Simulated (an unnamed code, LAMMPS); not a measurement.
## Na+ TFSI- in acetonitrile and a fluorinated ether (TTE) and diethyl carbonate at 300 K (110 atoms): a reference run and its variants

Density of this cell: 1.48 g/cm³. The cell holds 110 atoms: 28 F, 26 C, 16 O, 31 H, 3 N, 4 S and 2 Na. Cell: a = 11.468 Å, b = 11.468 Å, c = 11.468 Å, α = 90.0°, β = 90.0°, γ = 90.0°. 1 acetonitrile, 2 a fluorinated ether (TTE), 2 diethyl carbonate, 2 Na+, 2 TFSI- placed at random, at 1.48 g/cm³; overlaps pushed apart, then 10 ps at 550 K with Joung-Cheatham ions (J. Phys. Chem. B 112, 9020 (2008)); MMFF94 bonds, angles, torsions, charges and radii (Halgren, J. Comput. Chem. 17, 490 (1996)) in harmonic and 12-6 forms; charges of ions scaled by 0.8. Snapshot after 30 ps at 300 K and fixed volume.

Geometry: as in the input.

Reference run: Kohn-Sham DFT, PBE+D4, PAW (set soft_2), plane waves (unnamed code), cutoff 420 eV, Γ point, fixed occupations.

| Item | Value |
| --- | --- |
| r.m.s. force component | 0.9337 eV/Å |
| pressure | 2.413 GPa |
| gap (highest filled to lowest empty level) | 5.245 eV |
| SCF cycles | 11 |
| time | 22 s on 8 threads of Arm Neoverse N1, shared host |

Variants, in no order:
A. rPW86 exchange with PBE correlation+rVV10
B. norm-conserving potentials (1320 eV)
C. cutoff 300 eV
D. support functions medium

Q: Order the variants from the smallest to the largest r.m.s. change of the forces.

D, B, C, A.

```
                                     variant  Δ force, r.m.s. (meV/Å)  share of r.m.s. force (%)
                 D. support functions medium                     5.67                      0.607
     B. norm-conserving potentials (1320 eV)                     31.6                       3.38
                            C. cutoff 300 eV                      117                       12.6
A. rPW86 exchange with PBE correlation+rVV10                      267                       28.6
```

[Logs are printed without paths, hosts, clocks, repeated set-up lines and the standing remarks that a program may print on its own settings, such as how far it seeks lower states.]

[Hosts, paths, dates, database ids (printed as entryN), source tags and the programs' standing remarks are cut or masked in the printed files.]

[The MMFF94 radii named for the starting cell were scaled by 0.96; in molecules described by MMFF94, hydrogen bound to N, O or S took a small fixed 12-6 site in their place.]
